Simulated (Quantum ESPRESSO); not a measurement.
# TePb (Fm-3m): functionals and potentials for phonons, part 4 of 5

How much do the vibrations of TePb (Fm-3m) move from one level of theory to another?

Quantum ESPRESSO 7.5; DFT LDA, scalar-relativistic, plane waves, GBRV ultrasoft pseudopotentials.

So far, highest optical zone-centre mode (no LO-TO term) (cm⁻¹): step 6 (zone-centre analysis) 42.9; step 11 (PBE GBRV ultrasoft, cell volume +9.1 %) 20.8.

**14. Ground state, optB88-vdW, GBRV ultrasoft**

Level of this step: DFT optB88-vdW, scalar-relativistic, plane waves, GBRV ultrasoft pseudopotentials (Quantum ESPRESSO).

The input, scf.in:

```
&CONTROL
  calculation = 'scf'
  prefix      = 'x'
  outdir      = './tmp'
  pseudo_dir  = './pseudo'
  tprnfor     = .true.
  tstress     = .true.
/
&SYSTEM
  ibrav       = 2
  celldm(1)   = 12.37277958
  nat         = 2
  ntyp        = 2
  ecutwfc     = 40.0
  ecutrho     = 240.0
  input_dft   = 'vdw-df-obk8'
  occupations = 'fixed'
  nbnd        = 12
/
&ELECTRONS
  conv_thr         = 1.0d-12
  mixing_beta      = 0.7
  electron_maxstep = 100
/
ATOMIC_SPECIES
 Te    127.6000  Te.upf
 Pb    207.2000  Pb.upf
ATOMIC_POSITIONS crystal
 Te     0.500000000   0.500000000   0.500000000
 Pb     0.000000000   0.000000000   0.000000000
K_POINTS automatic
 8 8 8 0 0 0
```

Command:

```sh
$ OMP_NUM_THREADS=1 mpirun -n 4 pw.x -nk 4 -in scf.in > scf.out
```

What it wrote:

```text
[banners, grids, parts of the stress and lines that vanish by symmetry left out]
[banner, memory and clock lines left out]
Program PWSCF v.7.5

[...]
Exchange-correlation= VDW-DF-OBK8
                           (   1   4  23   0   1   0   0)
[...]
kinetic-energy cutoff     =      40.0000  Ry
     charge density cutoff     =     240.0000  Ry
     scf convergence threshold =      1.0E-12
[...]
Exchange-correlation= VDW-DF-OBK8
                           (   1   4  23   0   1   0   0)
[...]
48 Sym. Ops., with inversion, found
[...]
number of k points=    29
[...]
c_bands:  2 eigenvalues not converged
     c_bands:  2 eigenvalues not converged
     c_bands:  3 eigenvalues not converged
     c_bands:  1 eigenvalues not converged
     c_bands:  4 eigenvalues not converged
[...]
End of self-consistent calculation
[...]
highest occupied, lowest unoccupied level (ev):     6.7555    7.5866
!    total energy              =    -191.27215118 Ry
[...]
convergence has been achieved in  12 iterations
[...]
atom    1 type  1   force =     0.00000000    0.00000000    0.00000000
     atom    2 type  2   force =    -0.00000000   -0.00000000   -0.00000000
     Total force =     0.000000     Total SCF correction =     0.000000
[...]
total   stress  (Ry/bohr**3)                   (kbar)     P=        0.32
[...]
XML data file, charge density, pseudopotentials, collected wavefunctions
```

Run time: 27 s. Hardware: 4 MPI ranks of Intel Xeon Platinum 8488C (Sapphire Rapids), shared host.

Numbers from this step:

| Item | Value |
| --- | --- |
| pressure | 0.032 GPa |
| gap on the k-mesh | 0.8311 eV |

**15. Linear response at Γ, optB88-vdW, GBRV ultrasoft**

It starts from a fresh copy of the ground state of step 14.

The input, ph.in:

```
phonons
&INPUTPH
  prefix = 'x'
  outdir = './tmp'
  fildyn = 'g.dyn'
  tr2_ph = 1.0d-18
  epsil  = .true.
/
0.000000000000 0.000000000000 0.000000000000
```

Command:

```sh
$ OMP_NUM_THREADS=1 mpirun -n 4 ph.x -nk 4 -in ph.in > ph.out
```

What it wrote:

```text
[banners, grids, parts of the stress and lines that vanish by symmetry left out]
[banner, memory and clock lines left out]
Program PHONON v.7.5

[...]
Exchange-correlation= VDW-DF-OBK8
                           (   1   4  23   0   1   0   0)
[...]
kinetic-energy cut-off    =      40.0000  Ry
     charge density cut-off    =     240.0000  Ry
     convergence threshold     =      1.0E-18
[...]
Exchange-correlation= VDW-DF-OBK8
                           (   1   4  23   0   1   0   0)
[...]
q = (   0.0000000   0.0000000   0.0000000 )
     49 Sym.Ops. (with q -> -q+G )
     G cutoff =  930.6493  (  29627 G-vectors)     FFT grid: ( 45, 45, 45)
     G cutoff =  620.4329  (  16361 G-vectors)  smooth grid: ( 36, 36, 36)
     number of k points=    29
[...]
Mode symmetry, O_h (m-3m)  point group:
[...]
Dielectric constant
[...]
End of electric fields calculation
          Dielectric constant in cartesian axis
[...]
Ey  (       -0.00000       -5.86030        0.00000 )
      Ez  (       -0.00000        0.00000       -5.86030 )
           atom    2  Pb    Mean Z*:        5.83109
      Ex  (        5.83109       -0.00000       -0.00000 )
      Ey  (       -0.00000        5.83109        0.00000 )
      Ez  (        0.00000        0.00000        5.83109 )
          Effective charges Sum: Mean:       -0.02921
[...]
Effective charges (d Force / dE) in cartesian axis with asr applied:
           atom    1  Te    Mean Z*:       -5.84570
[...]
atom    2  Pb    Mean Z*:        5.84570
[...]
q = (    0.000000000   0.000000000   0.000000000 )
[...]
freq (    1) =       0.503401 [THz] =      16.791653 [cm-1]
     freq (    2) =       0.503401 [THz] =      16.791653 [cm-1]
     freq (    3) =       0.503401 [THz] =      16.791653 [cm-1]
     freq (    4) =       1.034741 [THz] =      34.515252 [cm-1]
     freq (    5) =       1.034741 [THz] =      34.515252 [cm-1]
     freq (    6) =       1.034741 [THz] =      34.515252 [cm-1]
[...]
Mode symmetry, O_h (m-3m)  point group:
     freq (   1-   3) =         16.8  [cm-1]   --> T_1u G_15  G_4- I
     freq (   4-   6) =         34.5  [cm-1]   --> T_1u G_15  G_4- I
```

The job ended after 2.7 min (4 MPI ranks).

This step gave:

```yaml
miss_of_the_charge_sum_rule: 0.02921 e
largest_acoustic_frequency_at_the_zone_centre_before_the_sum_rule: 16.79 cm⁻¹
highest_optical_zone_centre_mode_no_lo_to_term: 34.52 cm⁻¹
lowest_optical_zone_centre_mode: 34.52 cm⁻¹
mean_high_frequency_dielectric_constant: 27.99
largest_born_charge_in_size_third_of_the_trace: 5.860 e
```

Born charge (rows field, columns displacement), before the sum rule (e), principal values of the symmetric part by kind of site:

```
atom  atoms with these values    low  middle   high   mean
 Te1                        1  -5.86   -5.86  -5.86  -5.86
 Pb2                        1   5.83    5.83   5.83   5.83
```

In full for Te1:

```
-5.86  0.00  0.00
 0.00 -5.86  0.00
 0.00  0.00 -5.86
```

The acoustic modes at Γ come out as far as 16.8 cm⁻¹ from zero, where they should vanish, a sizeable error of basis and grid or of the response kernel of this functional; the Born charges miss their sum rule by 0.029 e, which is fair.

**16. Zone-centre analysis, optB88-vdW, GBRV ultrasoft**

The input, dynmat.in:

```
&INPUT
  fildyn = 'g.dyn'
  asr    = 'simple'
  fileig = 'dynmat.eig'
  lperm  = .true.
/
```

Command:

```sh
$ dynmat.x -in dynmat.in > dynmat.out
```

What it wrote:

```text
[banners, grids, parts of the stress and lines that vanish by symmetry left out]
[banner, memory and clock lines left out]
Program DYNMAT v.7.5

     Reading Dynamical Matrix from file g.dyn
     ...Force constants read
     ...epsilon and Z* read
     A direction for q was not specified:TO-LO splitting will be absent

     Polarizability (A^3 units)
     multiply by 0.100039 for Clausius-Mossotti correction
       150.699989   -0.000000    0.000000
        -0.000000  150.699989    0.000000
[...]
IR activities are in (D/A)^2/amu units

# mode   [cm-1]    [THz]      IR
    1      0.00    0.0000    0.0000
    2      0.00    0.0000    0.0000
    3      0.00    0.0000    0.0000
    4     27.66    0.8293    9.9836
    5     27.66    0.8293    9.9836
    6     27.66    0.8293    9.9836

Electronic dielectric permittivity tensor (relative, adimensional)
[...]
... with zone-center polar mode contributions
[...]
0.000000  424.586349    0.000000
         0.000000    0.000000  424.586349
```

The job ended after 0.64 s (1 thread).

This step gave:

```yaml
highest_optical_zone_centre_mode_no_lo_to_term: 27.66 cm⁻¹
lowest_optical_zone_centre_mode: 27.66 cm⁻¹
mean_static_dielectric_constant: 424.6
```

Unit eigenvectors of the mass-weighted matrix after the sum rule; no LO-TO term. The modes at Γ (shares of kinetic energy by element, %):

```csv
mode,frequency (cm⁻¹),symmetry,Te %,Pb %
1,0.0,acoustic,38,62
2,0.0,acoustic,38,62
3,0.0,acoustic,38,62
4,27.7,T1u,62,38
5,27.7,T1u,62,38
6,27.7,T1u,62,38
```

With optB88-vdW and GBRV ultrasoft the highest optical mode lies at 28 cm⁻¹, -35.5 % from the first level, in a cell 8.4 % larger.

**17. Check by a frozen phonon, optB88-vdW, GBRV ultrasoft**

The atoms are moved along one mode, by 0.015 Å at most in any Cartesian component, and the restoring forces give its frequency without the response code: a check of the response kernel of this functional.

The input, frozen.in:

```
&CONTROL
  calculation = 'scf'
  prefix      = 'x'
  outdir      = './tmp'
  pseudo_dir  = './pseudo'
  tprnfor     = .true.
/
&SYSTEM
  ibrav       = 2
  celldm(1)   = 12.37277958
  nat         = 2
  ntyp        = 2
  ecutwfc     = 40.0
  ecutrho     = 240.0
  input_dft   = 'vdw-df-obk8'
  occupations = 'fixed'
  nbnd        = 12
/
&ELECTRONS
  conv_thr         = 1.0d-11
  mixing_beta      = 0.7
  electron_maxstep = 100
/
ATOMIC_SPECIES
 Te    127.6000  Te.upf
 Pb    207.2000  Pb.upf
ATOMIC_POSITIONS crystal
 Te     0.497709012   0.502290988   0.497709012
 Pb     0.001410947  -0.001410947   0.001410947
K_POINTS automatic
 8 8 8 0 0 0
```

Command:

```sh
$ OMP_NUM_THREADS=1 mpirun -n 4 pw.x -nk 4 -in frozen.in > frozen.out
```

What it wrote:

```text
[banners, grids, parts of the stress and lines that vanish by symmetry left out]
[banner, memory and clock lines left out]
Program PWSCF v.7.5

[...]
Exchange-correlation= VDW-DF-OBK8
                           (   1   4  23   0   1   0   0)
[...]
kinetic-energy cutoff     =      40.0000  Ry
     charge density cutoff     =     240.0000  Ry
     scf convergence threshold =      1.0E-11
[...]
Exchange-correlation= VDW-DF-OBK8
                           (   1   4  23   0   1   0   0)
[...]
8 Sym. Ops. (no inversion) found
[...]
number of k points=    59
[...]
c_bands:  1 eigenvalues not converged
[...]
c_bands:  3 eigenvalues not converged
     c_bands:  5 eigenvalues not converged
     c_bands:  2 eigenvalues not converged
[...]
c_bands:  2 eigenvalues not converged
     c_bands:  1 eigenvalues not converged
[...]
End of self-consistent calculation
[...]
highest occupied, lowest unoccupied level (ev):     6.7543    7.5883
!    total energy              =    -191.27214627 Ry
[...]
convergence has been achieved in  12 iterations
[...]
atom    1 type  1   force =    -0.00021951    0.00000000    0.00000000
     atom    2 type  2   force =     0.00021951    0.00000000    0.00000000
     Total force =     0.000310     Total SCF correction =     0.000000

     XML data file, charge density, pseudopotentials, collected wavefunctions
```

The job ended after 31 s (4 MPI ranks; 2 min of CPU time).

Read from the output:

```
gap on the k-mesh              : 0.8340 eV
frequency from the forces      : 28.3 cm⁻¹
frequency from linear response : 27.7 cm⁻¹
```

The forces give 28.3 cm⁻¹ against 27.7 cm⁻¹ from linear response after the sum rule and 34.5 cm⁻¹ before it.

**18. Relaxation, PBE+D3(BJ), GBRV ultrasoft**

The potential files stay those of the level before.

This step: DFT PBE+D3(BJ), scalar-relativistic, plane waves, GBRV ultrasoft pseudopotentials (Quantum ESPRESSO 7.5).

The input, relax.in:

```
&CONTROL
  calculation   = 'vc-relax'
  prefix        = 'x'
  outdir        = './tmp'
  pseudo_dir    = './pseudo'
  tprnfor       = .true.
  tstress       = .true.
  forc_conv_thr = 2.0d-05
  etot_conv_thr = 1.0d-07
  nstep         = 40
/
&SYSTEM
  ibrav           = 2
  celldm(1)       = 12.0435533
  nat             = 2
  ntyp            = 2
  ecutwfc         = 48
  ecutrho         = 288.0
  occupations     = 'fixed'
  nbnd            = 12
  vdw_corr        = 'grimme-d3'
  dftd3_version   = 4
  dftd3_threebody = .false.
/
&ELECTRONS
  conv_thr         = 1.0d-11
  mixing_beta      = 0.7
  electron_maxstep = 100
/
&IONS
/
&CELL
  press_conv_thr = 0.2
/
ATOMIC_SPECIES
 Te    127.6000  Te.upf
 Pb    207.2000  Pb.upf
ATOMIC_POSITIONS crystal
 Te     0.500000000   0.500000000   0.500000000
 Pb     0.000000000   0.000000000   0.000000000
K_POINTS automatic
 8 8 8 0 0 0
```

Command:

```sh
$ OMP_NUM_THREADS=1 mpirun -n 4 pw.x -nk 4 -in relax.in > relax.out
```

What it wrote:

```text
[banners, grids, parts of the stress and lines that vanish by symmetry left out]
[banner, memory and clock lines left out]
Program PWSCF v.7.5

[...]
kinetic-energy cutoff     =      48.0000  Ry
     charge density cutoff     =     288.0000  Ry
     scf convergence threshold =      1.0E-11
[...]
energy convergence thresh.=      1.0E-07
     force convergence thresh. =      2.0E-05
     press convergence thresh. =      2.0E-01
     Exchange-correlation= SLA  PW   PBE  PBE
                           (   1   4   3   4   0   0   0)
[...]
48 Sym. Ops., with inversion, found
[...]
number of k points=    29
[...]
c_bands:  1 eigenvalues not converged
[...]
c_bands:  1 eigenvalues not converged
     c_bands:  1 eigenvalues not converged
     c_bands:  2 eigenvalues not converged
[...]
End of self-consistent calculation
[...]
scf convergence threshold =      1.0E-13
[...]
press convergence thresh. =      2.0E-01
     Exchange-correlation= SLA  PW   PBE  PBE
                           (   1   4   3   4   0   0   0)
[...]
48 Sym. Ops., with inversion, found
[...]
number of k points=    29
[...]
c_bands:  1 eigenvalues not converged
[...]
c_bands:  2 eigenvalues not converged
[...]
End of self-consistent calculation
[...]
highest occupied, lowest unoccupied level (ev):     7.4870    8.1914
!    total energy              =    -190.77445354 Ry
[...]
convergence has been achieved in  23 iterations
[...]
atom    1 type  1   force =     0.00000000    0.00000000   -0.00000000
     atom    2 type  2   force =     0.00000000    0.00000000    0.00000000
     Total force =     0.000000     Total SCF correction =     0.000000
[...]
total   stress  (Ry/bohr**3)                   (kbar)     P=        0.04
[...]
XML data file, charge density, pseudopotentials, collected wavefunctions
```

Run time: 44 s. Hardware: 4 MPI ranks.

The steps of the relaxation:

| step | energy less that of the first step (eV) | largest force (eV/Å) | pressure (GPa) | volume (Å³) |
| --- | --- | --- | --- | --- |
| 1 | 0.0000 | 0.0000 | 1.97 | 64.72 |
| 2 | -0.0070 | 0.0000 | 1.46 | 65.37 |
| 3 | -0.0123 | 0.0000 | 0.91 | 66.09 |
| 4 | -0.0159 | 0.0000 | 0.16 | 67.19 |
| 5 | -0.0160 | 0.0000 | 0.01 | 67.42 |
| 6 | -0.0160 | 0.0000 | 0.00 | 67.43 |
| 7 | -0.0167 | 0.0000 | 0.00 | 67.43 |

| conventional cell, symmetrised | before | after | change |
| --- | --- | --- | --- |
| a (Å) | 6.373 | 6.461 | +1.4 % |
| b (Å) | 6.373 | 6.461 | +1.4 % |
| c (Å) | 6.373 | 6.461 | +1.4 % |
| volume (Å³/atom) | 32.36 | 33.71 | +4.2 % |

Final coordinates:

```cif
data_structure
_symmetry_space_group_name_H-M 'P 1'
_symmetry_Int_Tables_number 1
_cell_length_a 4.5686
_cell_length_b 4.5686
_cell_length_c 4.5686
_cell_angle_alpha 60.000
_cell_angle_beta 60.000
_cell_angle_gamma 60.000
_cell_volume 67.43
loop_
_atom_site_label
_atom_site_type_symbol
_atom_site_fract_x
_atom_site_fract_y
_atom_site_fract_z
_atom_site_occupancy
Te1 Te 0.50000 0.50000 0.50000 1
Pb2 Pb 0.00000 0.00000 0.00000 1
```

Numbers from this step:

```yaml
volume_per_atom: 33.71 Å³
pressure: 0.004 GPa
gap_on_the_k_mesh: 0.7044 eV
```

The volume changes by +4.2 % from the cell with which this run began.

**19. Ground state, PBE+D3(BJ), GBRV ultrasoft**

Changes to scf.in since step 14:

```diff
@@ -9,11 +9,13 @@
 &SYSTEM
-  ibrav       = 2
-  celldm(1)   = 12.37277958
-  nat         = 2
-  ntyp        = 2
-  ecutwfc     = 40.0
-  ecutrho     = 240.0
-  input_dft   = 'vdw-df-obk8'
-  occupations = 'fixed'
-  nbnd        = 12
+  ibrav           = 2
+  celldm(1)       = 12.20953541
+  nat             = 2
+  ntyp            = 2
+  ecutwfc         = 40.0
+  ecutrho         = 240.0
+  occupations     = 'fixed'
+  nbnd            = 12
+  vdw_corr        = 'grimme-d3'
+  dftd3_version   = 4
+  dftd3_threebody = .false.
 /
```

Command:

```sh
$ OMP_NUM_THREADS=1 mpirun -n 4 pw.x -nk 4 -in scf.in > scf.out
```

What it wrote:

```text
[banners, grids, parts of the stress and lines that vanish by symmetry left out]
[banner, memory and clock lines left out]
Program PWSCF v.7.5

[...]
kinetic-energy cutoff     =      40.0000  Ry
     charge density cutoff     =     240.0000  Ry
     scf convergence threshold =      1.0E-12
[...]
Exchange-correlation= SLA  PW   PBE  PBE
                           (   1   4   3   4   0   0   0)
[...]
48 Sym. Ops., with inversion, found
[...]
number of k points=    29
[...]
End of self-consistent calculation
[...]
highest occupied, lowest unoccupied level (ev):     7.4872    8.1917
!    total energy              =    -190.77418662 Ry
[...]
convergence has been achieved in  12 iterations
[...]
atom    1 type  1   force =     0.00000000    0.00000000    0.00000000
     atom    2 type  2   force =     0.00000000    0.00000000    0.00000000
     Total force =     0.000000     Total SCF correction =     0.000000
[...]
total   stress  (Ry/bohr**3)                   (kbar)     P=        0.34
[...]
XML data file, charge density, pseudopotentials, collected wavefunctions
```

The job ended after 6.3 s (4 MPI ranks; 24 s of CPU time).

Read from the output:

| Quantity | Value |
| --- | --- |
| pressure | 0.034 GPa |
| gap on the k-mesh | 0.7045 eV |

**20. Hessian of the dispersion term, PBE+D3(BJ), GBRV ultrasoft**

The dispersion term is no part of the electronic response, so its second derivatives are made apart and read by ph.x.

The input, d3hess.in:

```
&INPUT
  prefix = 'x'
  outdir = './tmp'
  step   = 0.001
/
```

Command:

```sh
$ d3hess.x -in d3hess.in > d3hess.out
```

What it wrote:

```text
[banner, memory and clock lines left out]
Program d3hess v.7.5

     ./tmp/x.save/

     IMPORTANT: XC functional enforced from input :
     Exchange-correlation= PBE
                           (   1   4   3   4   0   0   0)
     Any further DFT definition will be discarded
     Please, verify this is what you really want

     G-vector sticks info

     Check: negative core charge=   -0.000002

     negative rho (up, down):  1.601E-02 0.000E+00

     Differentiation step:           0.001000000000
     DFT-D3 version:    4
     DFT-D3 threebody: F
     Using a general (and memory consuming) algorithm for any q

 |G(force)| =   1.0683650887262430E-002  supercell gradient
 |G(force)| =   7.9276723908950636E-008  supercell gradient for atoms in the unit cell
 |G(force)| =   7.9276723908950636E-008  unit cell gradient

     Number of images for CN:    6   6   6

     Number of images for VdW:   14  14  14

     DFT-D3 dispersion forces in the unit cell:
     atom    1 type  1   force =    -0.00000003    0.00000003    0.00000003
     atom    2 type  2   force =     0.00000003   -0.00000003   -0.00000003

     Number of cells replicated along each semiaxis:   14  14  14

     Number of cells used for Hessian allocations:   14  14  14
     Number of cells in the supercell (Hessian):     24389
     Number of atoms in the supercell (Hessian):     48778
     Hessian allocation dimensions:    878004

     Three body terms in DFT-D3 disabled for Hessian calculation
     Displacement step:    1   1  -1

 |G(force)| =   1.3612849036607188E-002  supercell gradient
 |G(force)| =   2.0036398804635469E-007  supercell gradient for atoms in the unit cell
 |G(force)| =   2.0036398804635469E-007  unit cell gradient
     Displacement step:    1   1   1

 |G(force)| =   1.3612690987310066E-002  supercell gradient
 |G(force)| =   9.4672063170005567E-008  supercell gradient for atoms in the unit cell
 |G(force)| =   9.4672063170005567E-008  unit cell gradient
 |H(unit cell)| =   2.4218596581707816E-007
     Displacement step:    1   2  -1

 |G(force)| =   1.3612690987309906E-002  supercell gradient
 |G(force)| =   9.4672063170358779E-008  supercell gradient for atoms in the unit cell
 |G(force)| =   9.4672063170358779E-008  unit cell gradient
     Displacement step:    1   2   1

 |G(force)| =   1.3612849036607453E-002  supercell gradient
 |G(force)| =   2.0036398804561732E-007  supercell gradient for atoms in the unit cell
 |G(force)| =   2.0036398804561732E-007  unit cell gradient
 |H(unit cell)| =   2.4218596581815654E-007
     Displacement step:    1   3  -1

 |G(force)| =   1.3612690987310515E-002  supercell gradient
 |G(force)| =   9.4672063170376091E-008  supercell gradient for atoms in the unit cell
 |G(force)| =   9.4672063170376091E-008  unit cell gradient
     Displacement step:    1   3   1

 |G(force)| =   1.3612849036607243E-002  supercell gradient
 |G(force)| =   2.0036398804641520E-007  supercell gradient for atoms in the unit cell
 |G(force)| =   2.0036398804641520E-007  unit cell gradient
 |H(unit cell)| =   2.4218596581739685E-007
     Displacement step:    2   1  -1

 |G(force)| =   1.0683654030671638E-002  supercell gradient
 |G(force)| =   1.0016694206070360E-007  supercell gradient for atoms in the unit cell
 |G(force)| =   1.0016694206070360E-007  unit cell gradient
     Displacement step:    2   1   1

 |G(force)| =   1.0683893315260035E-002  supercell gradient
 |G(force)| =   1.5300797536085205E-007  supercell gradient for atoms in the unit cell
 |G(force)| =   1.5300797536085205E-007  unit cell gradient
 |H(unit cell)| =   2.0032483198718644E-007
     Displacement step:    2   2  -1

 |G(force)| =   1.0683893315260396E-002  supercell gradient
 |G(force)| =   1.5300797536004301E-007  supercell gradient for atoms in the unit cell
 |G(force)| =   1.5300797536004301E-007  unit cell gradient
     Displacement step:    2   2   1

 |G(force)| =   1.0683654030671081E-002  supercell gradient
 |G(force)| =   1.0016694205653103E-007  supercell gradient for atoms in the unit cell
 |G(force)| =   1.0016694205653103E-007  unit cell gradient
 |H(unit cell)| =   2.0032483198593276E-007
     Displacement step:    2   3  -1

 |G(force)| =   1.0683893315260144E-002  supercell gradient
 |G(force)| =   1.5300797535825865E-007  supercell gradient for atoms in the unit cell
 |G(force)| =   1.5300797535825865E-007  unit cell gradient
     Displacement step:    2   3   1

 |G(force)| =   1.0683654030671112E-002  supercell gradient
 |G(force)| =   1.0016694205917613E-007  supercell gradient for atoms in the unit cell
 |G(force)| =   1.0016694205917613E-007  unit cell gradient
 |H(unit cell)| =   2.0032483198473878E-007

     Writing Hessian on file: ./tmp/x.hess
```

It took 1.8 s on 1 thread.

(Continued in part 5 of 5.)

[Host names and launcher messages were left out of these logs when they were recorded.]

[Logs are printed without paths, hosts, clocks, repeated set-up lines and the standing remarks that a program may print on its own settings, such as how far it seeks lower states.]

[Hosts, paths, dates, database ids (printed as entryN), source tags and the programs' standing remarks are cut or masked in the printed files.]
